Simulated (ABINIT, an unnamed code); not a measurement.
# AlHO2 (Pmn2_1): G0W0 on several meshes in ABINIT, part 2 of 2

Aim: the GW shift of AlHO2 (Pmn2_1) against the k mesh.

ABINIT 10.8.3; LDA and many-body steps on it, plane waves. Known limits of the many-body steps: not at the basis limit; coarse k mesh.

So far. Step 4 (4×2×2): The gap on the mesh goes from 6.01 eV to 8.50 eV, a correction of +2.49 eV. Step 5 (Empty states on the mesh, 2×2×2 mesh, 57 bands): On this mesh the gap is 6.012 eV.

## (7) 2×2×2

This step: G0W0 on LDA, plane waves, norm-conserving pseudopotentials.

run.abi

```
acell 3*1.0 Angstrom
rprim 
  2.832030000000 0.000000000000 0.000000000000
  0.000000000000 4.224170000000 0.000000000000
  0.000000000000 0.000000000000 4.712470000000
ntypat 3
znucl 13 1 8
natom 8
typat 1 1 2 2 3 3 3 3
xred 
  0.000000000000 0.725100000000 0.000000000000
  0.500000000000 0.274900000000 0.500000000000
  0.000000000000 0.800200000000 0.483400000000
  0.500000000000 0.199800000000 0.983400000000
  0.000000000000 0.501300000000 0.656000000000
  0.500000000000 0.498700000000 0.156000000000
  0.000000000000 0.000800000000 0.353000000000
  0.500000000000 0.999200000000 0.853000000000
pp_dirpath "pseudos"
pseudos "Al.upf, H.upf, O.upf"
ecut 36
ngkpt 2 2 2
nshiftk 1
shiftk 0 0 0
kptopt 1
chksymbreak 0
istwfk *1
occopt 1
irdwfk 1
optdriver 4
nband 53
gwcalctyp 0
ecutsigx 36
symsigma 1
nkptgw 1
kptgw 
  0.0000000000 0.0000000000 0.0000000000
bdgw 
  15 18
ecuteps 4.2
irdscr 1
ppmodel 1
indata_prefix "in"
outdata_prefix "out"
tmpdata_prefix "tmp"
```

Started as:

```sh
> OMP_NUM_THREADS=1 mpirun -n 4 abinit run.abi > log
```

Numbers of over 12 decimals in the logs are rounded to 6 here.

Output:

```text
.Version 10.8.3 of ABINIT. v10.8.2 released Aug 2026.

 Symmetries : space group Pm n 2_1 (# 31); Bravais oP (primitive ortho.)
[... echo of the input left out ...]
== DATASET  1 ==================================================================
-   mpi_nproc: 4, omp_nthreads: 1 (-1 if OMP is not activated)

--- !DatasetInfo
iteration_state: {dtset: 1, }
dimensions: {natom: 8, nkpt: 8, mband: 53, nsppol: 1, nspinor: 1, nspden: 1, mpw: 3944, }
cutoff_energies: {ecut:  36.0, pawecutdg:  -1.0, }
electrons: {nelect:   3.20000000E+01, charge:   0.00000000E+00, occopt:   1.00000000E+00, tsmear:   1.00000000E-02, }

 SIGMA: Calculation of the GW corrections

 Based on a program developped by R.W. Godby, V. Olevano, G. Onida, and L. Reining.
 Incorporated in ABINIT by V. Olevano, G.-M. Rignanese, and M. Torrent.
.Using double precision arithmetic ; gwpc =  8

[... cell and pseudopotentials left out ...]
--------------------------------------------------------------------------------

 ==== K-mesh for the wavefunctions ====
 Number of points in the irreducible wedge :     8
[... list of points left out ...]
 Together with  4 symmetry operations and time-reversal symmetry
 yields     8 points in the full Brillouin Zone.

 ==== Q-mesh for screening function ====
 Number of points in the irreducible wedge :     8
[... list of points left out ...]
 Together with  4 symmetry operations and time-reversal symmetry
 yields     8 points in the full Brillouin Zone.

 vcoul_init : cutoff-mode = AUXILIARY_FUNCTION
 q-points for optical limit:   1
     1)      0.000010    0.000020    0.000030
 setmesh: FFT mesh size selected  =    30x   45x   50
          total number of points  =        67500

 Number of electrons calculated from density =   32.0000; Expected =   32.0000
[...]
number of k-points in IBZ                           8
 number of q-points in IBZ                           8
 number of symmetry operations                       4
 number of k-points in BZ                            8
 number of q-points in BZ                            8
 number of frequencies for dSigma/dE                 9
 frequency step for dSigma/dE [eV]                0.25
 number of omega for Sigma on real axis              0
 max omega for Sigma on real axis  [eV]           0.00
 zcut for avoiding poles [eV]                     0.10

 EPSILON^-1 parameters (SCR file):
 dimension of the eps^-1 matrix on file            163
 dimension of the eps^-1 matrix used               163
 number of plane-waves for wavefunctions          3891
 number of bands                                    53
 number of q-points in IBZ                           8
 number of frequencies                               2
 number of real frequencies                          1
 number of imag frequencies                          1

 matrix elements of self-energy operator (all in [eV])

 Perturbative Calculation

--- !SelfEnergy_ee
iteration_state: {dtset: 1, }
kpoint     : [   0.000,    0.000,    0.000, ]
spin       : 1
KS_gap     :    6.011
QP_gap     :    8.332
Delta_QP_KS:    2.320
data: !SigmaeeData |
     Band     E0 <VxcDFT>   SigX SigC(E0)      Z dSigC/dE  Sig(E)    E-E0       E
       15   4.265 -20.444 -25.334   4.422   0.823  -0.215 -20.828  -0.385   3.880
       16   4.487 -20.276 -25.234   4.501   0.821  -0.218 -20.652  -0.376   4.112
       17  10.499 -14.137  -8.730  -3.140   0.857  -0.166 -12.192   1.945  12.443
       18  13.455 -10.288  -4.253  -3.526   0.871  -0.148  -8.102   2.186  15.641

== END DATASET(S) ==============================================================
================================================================================

 -outvars: echo values of variables after computation  --------
           etotal      0.0000000000E+00
            nband          53
             nkpt           8
          spgroup          31
 [... the other variables as echoed above ...]

 Calculation completed.
```

This step gave:

| Item | Value |
| --- | --- |
| G0W0 gap on the points computed | 8.331 eV |
| starting gap on the mesh | 6.012 eV |
| k of the valence top | 0, 0, 0 |
| k of the conduction bottom | 0, 0, 0 |
| Z at the valence top | 0.821 |
| Z at the conduction bottom | 0.857 |
| least direct G0W0 gap on the computed points | 8.331 eV |

Against G0W0 in ABINIT (4×2×2 mesh, 53 bands, screening to 114.3 eV, Godby-Needs plasmon pole), the gap moves by −0.166 eV.

## (8) Empty states on the mesh, 4×4×4 mesh, 57 bands

This step: DFT, LDA, plane waves, norm-conserving pseudopotentials.

Changes to run.abi since step 7:

```diff
@@ -21,3 +21,3 @@
 ecut 36
-ngkpt 2 2 2
+ngkpt 4 4 4
 nshiftk 1
@@ -26,18 +26,10 @@
 chksymbreak 0
+iscf -2
+irdden 1
 istwfk *1
-occopt 1
-irdwfk 1
-optdriver 4
-nband 53
-gwcalctyp 0
-ecutsigx 36
-symsigma 1
-nkptgw 1
-kptgw 
-  0.0000000000 0.0000000000 0.0000000000
-bdgw 
-  15 18
-ecuteps 4.2
-irdscr 1
-ppmodel 1
+nband 57
+nbdbuf 4
+tolwfr 1e-09
+nstep 60
+prtvol 0
 indata_prefix "in"
```

Output:

```text
.Version 10.8.3 of ABINIT. v10.8.2 released Aug 2026.

 Symmetries : space group Pm n 2_1 (# 31); Bravais oP (primitive ortho.)
[... echo of the input left out ...]
== DATASET  1 ==================================================================
-   mpi_nproc: 4, omp_nthreads: 1 (-1 if OMP is not activated)

--- !DatasetInfo
iteration_state: {dtset: 1, }
dimensions: {natom: 8, nkpt: 27, mband: 57, nsppol: 1, nspinor: 1, nspden: 1, mpw: 3952, }
cutoff_energies: {ecut:  36.0, pawecutdg:  -1.0, }
[...]
1.13187    1.15272    1.22743    1.22900    1.27722    1.30605    1.39479    1.39793
   1.41236    1.46690    1.48601    1.58357    1.59674    1.59752    1.61080    1.64214
   1.66646
 prteigrs : prtvol=0 or 1, do not print more k-points.

== END DATASET(S) ==============================================================
================================================================================

 -outvars: echo values of variables after computation  --------
            nband          57
             nkpt          27
          spgroup          31
 [... the other variables as echoed above ...]

 Calculation completed.
```

This step gave:

| Quantity | Value |
| --- | --- |
| gap | 6.012 eV |
| k of the valence top | 0, 0, 0 |
| k of the conduction bottom | 0, 0, 0 |
| least direct gap | 6.012 eV |
| k points computed | 27 |
| lowest point of the top converged band, above the valence top | 36.47 eV |

On this mesh the gap is 6.012 eV.

## (9) Screening, 4×4×4 mesh, 53 bands, screening to 114.3 eV

This step: RPA screening on LDA, plane waves, norm-conserving pseudopotentials.

Changes to run.abi since step 8:

```diff
@@ -26,10 +26,11 @@
 chksymbreak 0
-iscf -2
-irdden 1
 istwfk *1
-nband 57
-nbdbuf 4
-tolwfr 1e-09
-nstep 60
-prtvol 0
+occopt 1
+irdwfk 1
+optdriver 3
+nband 53
+ecuteps 4.2
+inclvkb 2
+awtr 1
+symchi 1
 indata_prefix "in"
```

Output:

```text
.Version 10.8.3 of ABINIT. v10.8.2 released Aug 2026.

 Symmetries : space group Pm n 2_1 (# 31); Bravais oP (primitive ortho.)
[... echo of the input left out ...]
== DATASET  1 ==================================================================
-   mpi_nproc: 4, omp_nthreads: 1 (-1 if OMP is not activated)

--- !DatasetInfo
iteration_state: {dtset: 1, }
dimensions: {natom: 8, nkpt: 27, mband: 53, nsppol: 1, nspinor: 1, nspden: 1, mpw: 3952, }
cutoff_energies: {ecut:  36.0, pawecutdg:  -1.0, }
[...]
--------------------------------------------------------------------------------
[... chi0 elements left out ...]
 For q-point:  0.000010 0.000020 0.000030
  dielectric constant =   3.0855
  dielectric constant without local fields =   3.2708

  Average fulfillment of the sum rule on Im[epsilon] for q-point    1 :     39.12  [%]
[... wings left out ...]
  q-point number  2        q = ( 0.250000, 0.000000, 0.000000) [r.l.u.]
--------------------------------------------------------------------------------
[... chi0 elements left out ...]
  Average fulfillment of the sum rule on Im[epsilon] for q-point    2 :     51.30  [%]

 [... 25 further q-points ...]
```

This step gave:

- ε∞ with local fields, on this mesh, along the program's q direction: 3.086
- the same without local fields: 3.271
- plasma frequency: 27.98 eV
- plane waves in the screening matrix: 163

## (10) 4×4×4

This step: G0W0 on LDA, plane waves, norm-conserving pseudopotentials.

Changes to run.abi since step 9:

```diff
@@ -29,8 +29,15 @@
 irdwfk 1
-optdriver 3
+optdriver 4
 nband 53
+gwcalctyp 0
+ecutsigx 36
+symsigma 1
+nkptgw 1
+kptgw 
+  0.0000000000 0.0000000000 0.0000000000
+bdgw 
+  15 18
 ecuteps 4.2
-inclvkb 2
-awtr 1
-symchi 1
+irdscr 1
+ppmodel 1
 indata_prefix "in"
```

Output:

```text
.Version 10.8.3 of ABINIT. v10.8.2 released Aug 2026.

 Symmetries : space group Pm n 2_1 (# 31); Bravais oP (primitive ortho.)
[... echo of the input left out ...]
== DATASET  1 ==================================================================
-   mpi_nproc: 4, omp_nthreads: 1 (-1 if OMP is not activated)

--- !DatasetInfo
iteration_state: {dtset: 1, }
dimensions: {natom: 8, nkpt: 27, mband: 53, nsppol: 1, nspinor: 1, nspden: 1, mpw: 3952, }
cutoff_energies: {ecut:  36.0, pawecutdg:  -1.0, }
[...]
16   4.487 -20.266 -25.793   4.635   0.818  -0.223 -20.995  -0.729   3.758
       17  10.499 -14.158  -9.024  -3.093   0.856  -0.168 -12.411   1.747  12.246
       18  13.455 -10.365  -4.652  -3.456   0.871  -0.148  -8.398   1.967  15.422

== END DATASET(S) ==============================================================
================================================================================

 -outvars: echo values of variables after computation  --------
           etotal      0.0000000000E+00
            nband          53
             nkpt          27
          spgroup          31
 [... the other variables as echoed above ...]

 Calculation completed.
```

Numbers from this step:

```yaml
g0w0_gap_on_the_points_computed: 8.488 eV
starting_gap_on_the_mesh: 6.012 eV
k_of_the_valence_top: 0, 0, 0
k_of_the_conduction_bottom: 0, 0, 0
least_direct_g0w0_gap_on_the_computed_points: 8.488 eV
```

Against G0W0 in ABINIT (4×2×2 mesh, 53 bands, screening to 114.3 eV, Godby-Needs plasmon pole), the gap moves by −0.009 eV.

## (11) The runs together

```csv
run,mesh,bands,screening cutoff (eV),DFT gap (eV),gap on the mesh (eV),direct (eV),ε∞ used
4×2×2,4×2×2,53,114.3,6.011,8.497,8.497,3.12
2×2×2,2×2×2,53,114.3,6.012,8.331,8.331,3.31
4×4×4,4×4×4,53,114.3,6.012,8.488,8.488,3.09
```

## (12) Results

| Item | Value |
| --- | --- |
| 4×2×2 | 8.497 eV |
| 2×2×2 | 8.331 eV |
| 4×4×4 | 8.488 eV |
| known limits | not at the basis limit; coarse k mesh |

In words: 2×2×2: −0.166 eV against 4×2×2. 4×4×4: −0.009 eV against 4×2×2. Bands and cutoff are finite, so the gap is not at the basis limit. The miss can reach some tenths of an eV and take either sign; the mesh is an error of its own. In the G0W0 runs levels were corrected at 1 k point alone, so a gap called «on the mesh» is the least over those, and an edge elsewhere would be missed. The 4×2×2 mesh is coarse for this cell, which bears on the long-range parts of exchange and screening.

[Paths, hosts, dates, memory and timing lines, banners, echoed tables and standing remarks are left out of the program output.]

[Logs are printed without paths, hosts, clocks, repeated set-up lines and the standing remarks that a program may print on its own settings, such as how far it seeks lower states.]

[Runs of the session that timed out or met a known fault of the program may be left out.]

[Hosts, paths, dates, database ids (printed as entryN), source tags and the programs' standing remarks are cut or masked in the printed files.]

[G0W0 gaps are taken among the corrected bands and points alone; a level outside them can change the order at an edge.]

[Where the unnamed code stands beside ABINIT at settings called matched, ABINIT's density can come from a denser mesh and the files from another edition; pairs whose starting gaps differed by over 0.03 eV were left out, so agreement reads better than it is.]
